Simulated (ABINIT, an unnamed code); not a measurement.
# How the form of the self-energy moves the gap of PbS (R3m), part 2 of 2

Aim: compare treatments of exchange, screening and correlation for the gap of PbS (R3m).

ABINIT 10.8.3; LDA and many-body steps on it, plane waves. Known limits of the many-body steps: not at the basis limit; model gap, bands may invert with spin-orbit coupling; mesh may overstate the screening; no spin-orbit coupling; coarse k mesh.

So far. Step 5 (G0W0, von der Linden-Horsch plasmon pole): Against G0W0 in ABINIT (4×4×4 mesh, 78 bands, screening to 141.5 eV, Godby-Needs plasmon pole), the gap moves by −0.050 eV. Step 6 (G0W0, Engel-Farid plasmon pole): Against G0W0 in ABINIT (4×4×4 mesh, 78 bands, screening to 141.5 eV, Godby-Needs plasmon pole), the gap moves by +0.022 eV.

## Step 7: One-shot COHSEX

This step: one-shot COHSEX on LDA, plane waves, norm-conserving pseudopotentials.

File run.abi:

```
acell 3*1.0 Angstrom
rprim 
  2.112661705785 1.219745804520 3.451916251808
  -2.112661705785 1.219745804520 3.451916251808
  0.000000000000 -2.439491609106 3.451916251784
ntypat 2
znucl 82 16
natom 2
typat 1 2
xred 
  0.980565780000 0.980565780000 0.980565780000
  0.475035550000 0.475035550000 0.475035550000
pp_dirpath "pseudos"
pseudos "Pb.upf, S.upf"
ecut 32
ngkpt 4 4 4
nshiftk 1
shiftk 0 0 0
kptopt 1
chksymbreak 0
istwfk *1
occopt 1
irdwfk 1
optdriver 4
nband 78
gwcalctyp 7
ecutsigx 32
symsigma 1
nkptgw 2
kptgw 
  0.5000000000 0.0000000000 0.0000000000
  0.0000000000 0.0000000000 0.0000000000
bdgw 
  13 16
  12 17
ecuteps 5.2
irdscr 1
indata_prefix "in"
outdata_prefix "out"
tmpdata_prefix "tmp"
```

Command:

```sh
OMP_NUM_THREADS=1 mpirun -n 4 abinit run.abi > log
```

The program printed:

```text
.Version 10.8.3 of ABINIT. v10.8.2 released Aug 2026.

 Symmetries : space group R3 m (#160); Bravais hR (rhombohedral)
[... echo of the input left out ...]
== DATASET  1 ==================================================================
-   mpi_nproc: 4, omp_nthreads: 1 (-1 if OMP is not activated)

--- !DatasetInfo
iteration_state: {dtset: 1, }
dimensions: {natom: 2, nkpt: 13, mband: 78, nsppol: 1, nspinor: 1, nspden: 1, mpw: 3138, }
cutoff_energies: {ecut:  32.0, pawecutdg:  -1.0, }
[...]
Band     E0 <VxcDFT>   SigX SigC(E0)      Z dSigC/dE  Sig(E)    E-E0       E
[...]
16  11.479 -12.365  -7.031  -6.029   1.000   0.000 -13.060  -0.695  10.784
       17  11.479 -12.365  -7.031  -6.029   1.000   0.000 -13.060  -0.695  10.784

== END DATASET(S) ==============================================================
================================================================================

 -outvars: echo values of variables after computation  --------
           etotal      0.0000000000E+00
            nband          78
             nkpt          13
          spgroup         160
 [... the other variables as echoed above ...]

 Calculation completed.
```

This step gave:

```yaml
quasiparticle_gap_on_the_points_computed: 1.299 eV
starting_gap_on_the_mesh: 0.3282 eV
k_of_the_valence_top: 0.5, 0, 0
k_of_the_conduction_bottom: 0.5, 0, 0
least_direct_quasiparticle_gap_on_the_computed_points: 1.299 eV
```

Against G0W0 in ABINIT (4×4×4 mesh, 78 bands, screening to 141.5 eV, Godby-Needs plasmon pole), the gap moves by +0.601 eV.

## Step 8: One-shot Hartree-Fock

This step: one-shot Hartree-Fock on LDA, plane waves, norm-conserving pseudopotentials.

Edit run.abi of step 7 so:

```diff
@@ -24,4 +24,4 @@
 optdriver 4
-nband 78
-gwcalctyp 7
+nband 18
+gwcalctyp 5
 ecutsigx 32
@@ -35,4 +35,4 @@
   12 17
-ecuteps 5.2
-irdscr 1
+ixc_sigma 40
+fftgw 31
 indata_prefix "in"
```

The program printed:

```text
.Version 10.8.3 of ABINIT. v10.8.2 released Aug 2026.

 Symmetries : space group R3 m (#160); Bravais hR (rhombohedral)
[... echo of the input left out ...]
== DATASET  1 ==================================================================
-   mpi_nproc: 4, omp_nthreads: 1 (-1 if OMP is not activated)

--- !DatasetInfo
iteration_state: {dtset: 1, }
dimensions: {natom: 2, nkpt: 13, mband: 18, nsppol: 1, nspinor: 1, nspden: 1, mpw: 3138, }
cutoff_energies: {ecut:  32.0, pawecutdg:  -1.0, }
[...]
Band     E0 <VxcDFT>   SigX SigC(E0)      Z dSigC/dE  Sig(E)    E-E0       E
[...]
16  11.479 -12.365  -7.031   0.000   1.000   0.000  -7.031   5.334  16.813
       17  11.479 -12.365  -7.031   0.000   1.000   0.000  -7.031   5.334  16.813

== END DATASET(S) ==============================================================
================================================================================

 -outvars: echo values of variables after computation  --------
           etotal      0.0000000000E+00
            nband          18
             nkpt          13
          spgroup         160
 [... the other variables as echoed above ...]

 Calculation completed.
```

This step gave:

```yaml
quasiparticle_gap_on_the_points_computed: 5.217 eV
starting_gap_on_the_mesh: 0.3282 eV
k_of_the_valence_top: 0.5, 0, 0
k_of_the_conduction_bottom: 0.5, 0, 0
least_direct_quasiparticle_gap_on_the_computed_points: 5.217 eV
```

Against G0W0 in ABINIT (4×4×4 mesh, 78 bands, screening to 141.5 eV, Godby-Needs plasmon pole), the gap moves by +4.519 eV.

## Step 9: The runs together

| run | mesh | bands | screening cutoff (eV) | DFT gap (eV) | gap on the mesh (eV) | direct (eV) | ε∞ used |
| --- | --- | --- | --- | --- | --- | --- | --- |
| G0W0, Godby-Needs plasmon pole | 4×4×4 | 78 | 141.5 | 0.328 | 0.698 | 0.698 | 71.22 |
| G0W0, von der Linden-Horsch plasmon pole | 4×4×4 | 78 | 141.5 | 0.328 | 0.648 | 0.648 | 71.22 |
| G0W0, Engel-Farid plasmon pole | 4×4×4 | 78 | 141.5 | 0.328 | 0.720 | 0.720 | 71.22 |
| one-shot COHSEX | 4×4×4 | 78 | 141.5 | 0.328 | 1.299 | 1.299 | 71.22 |
| one-shot Hartree-Fock | 4×4×4 | - | - | 0.328 | 5.217 | 5.217 | - |

## Step 10: Summary of results

```
G0W0, Godby-Needs plasmon pole           : 0.698 eV
G0W0, von der Linden-Horsch plasmon pole : 0.648 eV
G0W0, Engel-Farid plasmon pole           : 0.720 eV
one-shot COHSEX                          : 1.299 eV
one-shot Hartree-Fock                    : 5.217 eV
known limits                             : not at the basis limit; model gap, bands may invert with spin-orbit coupling; mesh may overstate the screening; no spin-orbit coupling; coarse k mesh
```

In words: G0W0, von der Linden-Horsch plasmon pole: −0.050 eV against G0W0, Godby-Needs plasmon pole. G0W0, Engel-Farid plasmon pole: +0.022 eV against G0W0, Godby-Needs plasmon pole. One-shot COHSEX: +0.601 eV against G0W0, Godby-Needs plasmon pole. One-shot Hartree-Fock: +4.519 eV against G0W0, Godby-Needs plasmon pole. Bare exchange alone opens the gap to 5.22 eV; against G0W0, correlation takes back 4.52 eV. Static COHSEX lies above G0W0: it lacks the factor Z and overstates the Coulomb hole of the filled states. Bands and cutoff are finite, so the gap is not at the basis limit. The miss can reach some tenths of an eV and take either sign; the mesh is an error of its own. In the G0W0 runs levels were corrected at 2 k points alone, so a gap called «on the mesh» is the least over those, and an edge elsewhere would be missed. The 4×4×4 mesh is coarse for this cell, which bears on the long-range parts of exchange and screening. Where an edge is built on 6p states of lead, bismuth or thallium, scalar-relativistic gaps usually stand too wide, by a few tenths to over one eV. With atoms this heavy and so narrow a gap, spin-orbit coupling can invert the bands. These scalar-relativistic gaps are then model values, not to be set against experiment, and a spin-orbit change taken from DFT can't simply be added. For the LDA start: The RPA ε∞ on this mesh reaches over 25; with a narrow direct gap a coarse mesh can overstate it, and the correction is then too small.

[Paths, hosts, dates, memory and timing lines, banners, echoed tables and standing remarks are left out of the program output.]

[Logs are printed without paths, hosts, clocks, repeated set-up lines and the standing remarks that a program may print on its own settings, such as how far it seeks lower states.]

[Runs of the session that timed out or met a known fault of the program may be left out.]

[Hosts, paths, dates, database ids (printed as entryN), source tags and the programs' standing remarks are cut or masked in the printed files.]

[G0W0 gaps are taken among the corrected bands and points alone; a level outside them can change the order at an edge.]

[Where the unnamed code stands beside ABINIT at settings called matched, ABINIT's density can come from a denser mesh and the files from another edition; pairs whose starting gaps differed by over 0.03 eV were left out, so agreement reads better than it is.]
